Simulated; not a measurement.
# The (110) face of fcc Sr (8-atom slab): surface electronic structure, part 2 of 2

Aim: the bands that angle-resolved photoemission would see on the (110) face of fcc Sr (8-atom slab), and the vacuum level.

DFT, PBEsol, plane-wave PAW, default files, scalar-relativistic.

So far, work function, upper face (eV): step 2 (relaxation) 2.59.

### 3. Bands by layer (continued)

Regions along c: top from 18.2 to 25.2 Å, middle from 11.0 to 17.1 Å.

States with weight above 0.08 nearest the zero at X of the zone, within the window kept, -3.6 to 2.2 eV (levels that the program groups as degenerate share a row):

```tsv
E (eV)	weight, total	weight, top	weight, middle
-1.62	2.00	0.64	0.63
-1.22	2.00	0.42	0.84
0.10	2.00	0.73	0.31
0.42	2.00	0.52	0.77
0.77	2.00	0.57	0.59
1.02	2.00	0.24	1.15
1.24	2.00	0.94	0.02
1.85	2.00	0.69	0.52
1.93	2.00	0.90	0.13
2.03	2.00	0.22	0.98
```

States with weight above 0.08 nearest the zero at Γ of the zone, within the window kept, -3.6 to 2.2 eV (levels that the program groups as degenerate share a row):

```tsv
E (eV)	weight, total	weight, top	weight, middle
-0.57	1.00	0.14	0.56
-0.31	1.00	0.34	0.28
-0.26	1.00	0.34	0.16
0.20	1.00	0.27	0.28
0.21	1.00	0.33	0.32
0.38	1.00	0.09	0.66
0.69	1.00	0.26	0.36
0.74	1.00	0.20	0.35
0.82	1.00	0.23	0.37
0.84	1.00	0.29	0.35
```

States with weight above 0.08 nearest the zero at Y of the zone, within the window kept, -3.6 to 2.2 eV (levels that the program groups as degenerate share a row):

```tsv
E (eV)	weight, total	weight, top	weight, middle
-1.08	2.00	0.59	0.40
-0.79	2.00	0.45	0.98
-0.48	2.00	0.67	0.45
0.34	2.00	0.45	0.84
0.47	2.00	0.48	0.56
0.50	2.00	0.97	0.01
0.68	2.00	0.30	1.23
0.84	2.00	0.78	0.28
1.07	2.00	0.24	1.02
1.14	2.00	0.13	1.43
```

States with weight above 0.08 nearest the zero at S of the zone, within the window kept, -3.6 to 2.2 eV (levels that the program groups as degenerate share a row):

```tsv
E (eV)	weight, total	weight, top	weight, middle
-1.06	2.00	0.30	1.09
-0.68	2.00	0.62	0.35
-0.08	2.00	0.61	0.74
-0.06	2.00	0.74	0.18
0.00	2.00	0.30	0.87
0.01	2.00	0.04	1.77
0.37	2.00	0.80	0.33
0.51	2.00	0.50	0.71
0.77	2.00	0.62	0.53
1.03	2.00	0.69	0.52
```

The largest force component on a free atom is 0.005 eV/Å, so the atoms are at rest for these settings too. At the Fermi level the DOS is 11.46 states/eV a cell.

### 4. Other settings: basis.ecutwfc = "600 eV"

This step: DFT, PBEsol, plane-wave PAW, default files, scalar-relativistic; changed: basis.ecutwfc = "600 eV".

Some settings are changed to see whether the read-outs move.

The input, input.yaml:

```yaml
crystal:
  lattice:
    - [6.0847, 0.0, 0.0]
    - [0.0, 4.3025326315, 0.0]
    - [0.0, 0.0, 28.0588642102]
  atoms:
    - { symbol: Sr, position: [1.0, 0.0, 0.7568563215] }
    - { symbol: Sr, position: [0.5, 0.5, 0.6847598278] }
    - { symbol: Sr, position: [1.0, 0.0, 0.6116312533] }
    - { symbol: Sr, position: [0.5, 0.5, 0.538334879] }
    - { symbol: Sr, position: [1.0, 0.0, 0.461665121] }
    - { symbol: Sr, position: [0.5, 0.5, 0.3883687467] }
    - { symbol: Sr, position: [1.0, 0.0, 0.3152401722] }
    - { symbol: Sr, position: [0.5, 0.5, 0.2431436785] }
kpoints:
  mp_grid: { grid: [6, 10, 1] }
scf:
  occupations: { method: fermi_dirac, width: 0.05 }
  n_extra_bands: 24
hamiltonian:
  xc: pbesol
  pseudopotentials: { kind: paw }
output:
  forces: true
  write_potential: true
  volumetric_format: []
  dos:
    projected: true
    de: 0.05
    e_range: [-30, 12]
    method: { smearing: { sigma: 0.15, scheme: gaussian } }
basis:
  ecutwfc: "600 eV"
```

On the command line:

```sh
$ dft run input.yaml --threads 4 --pin off --max-ram 10240MiB --backend cpu --events-out ev --progress --plain --runs-dir out
```

The job ended after 31 s (4 threads of Intel Xeon Platinum 8488C (Sapphire Rapids), shared host; peak memory 2.8 GiB).

This step gave:

```yaml
free_energy: -27936.2467 eV
energy_at_zero_smearing: -27936.1984 eV
smearing_term_ts: 0.09667 eV
share_of_occupied_states_in_no_projected_shell: 0.0555 of the occupied states in the window
```

Simulated valence spectra by photon energy, shown to 13 eV, since a deeper line would dwarf them at some energies; the 100 % can be that line's tail at the edge; this run's widths, added to any smearing of the DOS itself: Gaussian 0.45 eV, Lorentzian 0.1 eV. Table of intensity by binding energy, zero at the Fermi level; values in % of the maximum within 13 eV:

```tsv
binding energy (eV)	21.2 eV	100 eV	900 eV	1486.7 eV	9251.7 eV
-1.0	1.11	1.31	1.45	1.52	1.07
-0.5	5.93	4.68	5.61	5.21	2.79
0.0	78.5	57.5	68.9	61.8	30.1
0.5	75.7	99.8	94.3	99.5	83.7
1.0	35.9	95.6	75.2	90.8	99.5
1.5	14.8	75.5	52.1	67.4	81.2
2.0	6.14	54.1	36.0	48.5	61.6
2.5	2.93	36.1	25.2	34.8	45.6
3.0	1.39	19.2	15.4	21.9	29.7
3.5	0.525	5.95	5.83	8.40	11.5
4.0	0.190	1.09	1.21	1.62	1.72
4.5	0.127	0.578	0.764	0.973	0.771
5.0	0.0969	0.438	0.674	0.851	0.582
5.5	0.0768	0.367	0.643	0.809	0.496
6.0	0.0626	0.326	0.639	0.804	0.453
6.5	0.0521	0.303	0.653	0.822	0.433
7.0	0.0441	0.292	0.680	0.856	0.429
7.5	0.0378	0.289	0.719	0.906	0.435
8.0	0.0328	0.292	0.769	0.969	0.451
8.5	0.0287	0.301	0.830	1.05	0.475
9.0	0.0254	0.316	0.904	1.14	0.507
9.5	0.0226	0.336	0.993	1.26	0.548
10.0	0.0202	0.362	1.10	1.39	0.600
10.5	0.0182	0.395	1.23	1.56	0.665
11.0	0.0165	0.437	1.39	1.76	0.744
11.5	-	0.488	1.58	2.00	0.842
12.0	-	0.553	1.82	2.30	0.965
12.5	-	0.634	2.11	2.69	1.12
```

Spectra as before, but with a recipe of its own (widths, and in some runs the light), which changes peak heights and what is resolved: Gaussian 0.45 eV, Lorentzian 0.1 eV plus 0 times the binding energy, linear light, analyser at 30°, emission 75° from the normal, Fermi edge at 300 K; some photon energies differ too.

The two runs compared:

```tsv
quantity	this run	base run	difference
DOS at the Fermi level (states/eV/cell)	11.460	11.460	1.0e-4
```

The work function move by 0.00 eV at most against the base run, so this change doesn't matter for them.

### 5. What came out

```yaml
work_function: 2.60 eV
states_held_at_the_top: 0.50 eV at Y (48 % on each face); 0.95 eV at Γ (44 % on each face); 1.00 eV at Γ (46 % on each face); 1.24 eV at X (47 % on each face)
```

The Fermi level of the (110) face of fcc Sr (8-atom slab) lies 2.60 eV below the vacuum. 5 levels of weight over 0.3 between −3.0 and 2.2 eV at the labelled points keep to the outer layers (over 36 % in the top region, under 6 % in the middle), as surface states do (in so thin a slab a quantum-well level with a node in the middle can look the same); of these the nearest to the zero is at 0.50 eV (Y), an empty state that only inverse or two-photon photoemission would see. At 21.2 eV the valence spectrum has its highest listed peak within 10.8 eV at 0.1 eV (Sr 4d*). At 1486.7 eV the valence spectrum has its highest listed peaks within 13 eV at 0.1 eV (Sr 4d*) and 0.8 eV (Sr 5s), and the deeper Sr 4p line at 18.6 eV is higher still (without the spin–orbit splitting that a measurement shows). The shell named is the one with most of the intensity, cross sections included, not always the one with most states there. Small or evenly spaced maxima in the DOS and spectra can be ripples of the k-mesh or the slab's few quantum-well levels.

[Logs are printed without paths, hosts, clocks, repeated set-up lines and the standing remarks that a program may print on its own settings, such as how far it seeks lower states.]

[Hosts, paths, dates, database ids (printed as entryN), source tags and the programs' standing remarks are cut or masked in the printed files.]

[Maps of the electrostatic potential energy from the program leave out the sawtooth potential of an applied field or a dipole correction, so their vacuum need not be flat; work functions include it.]
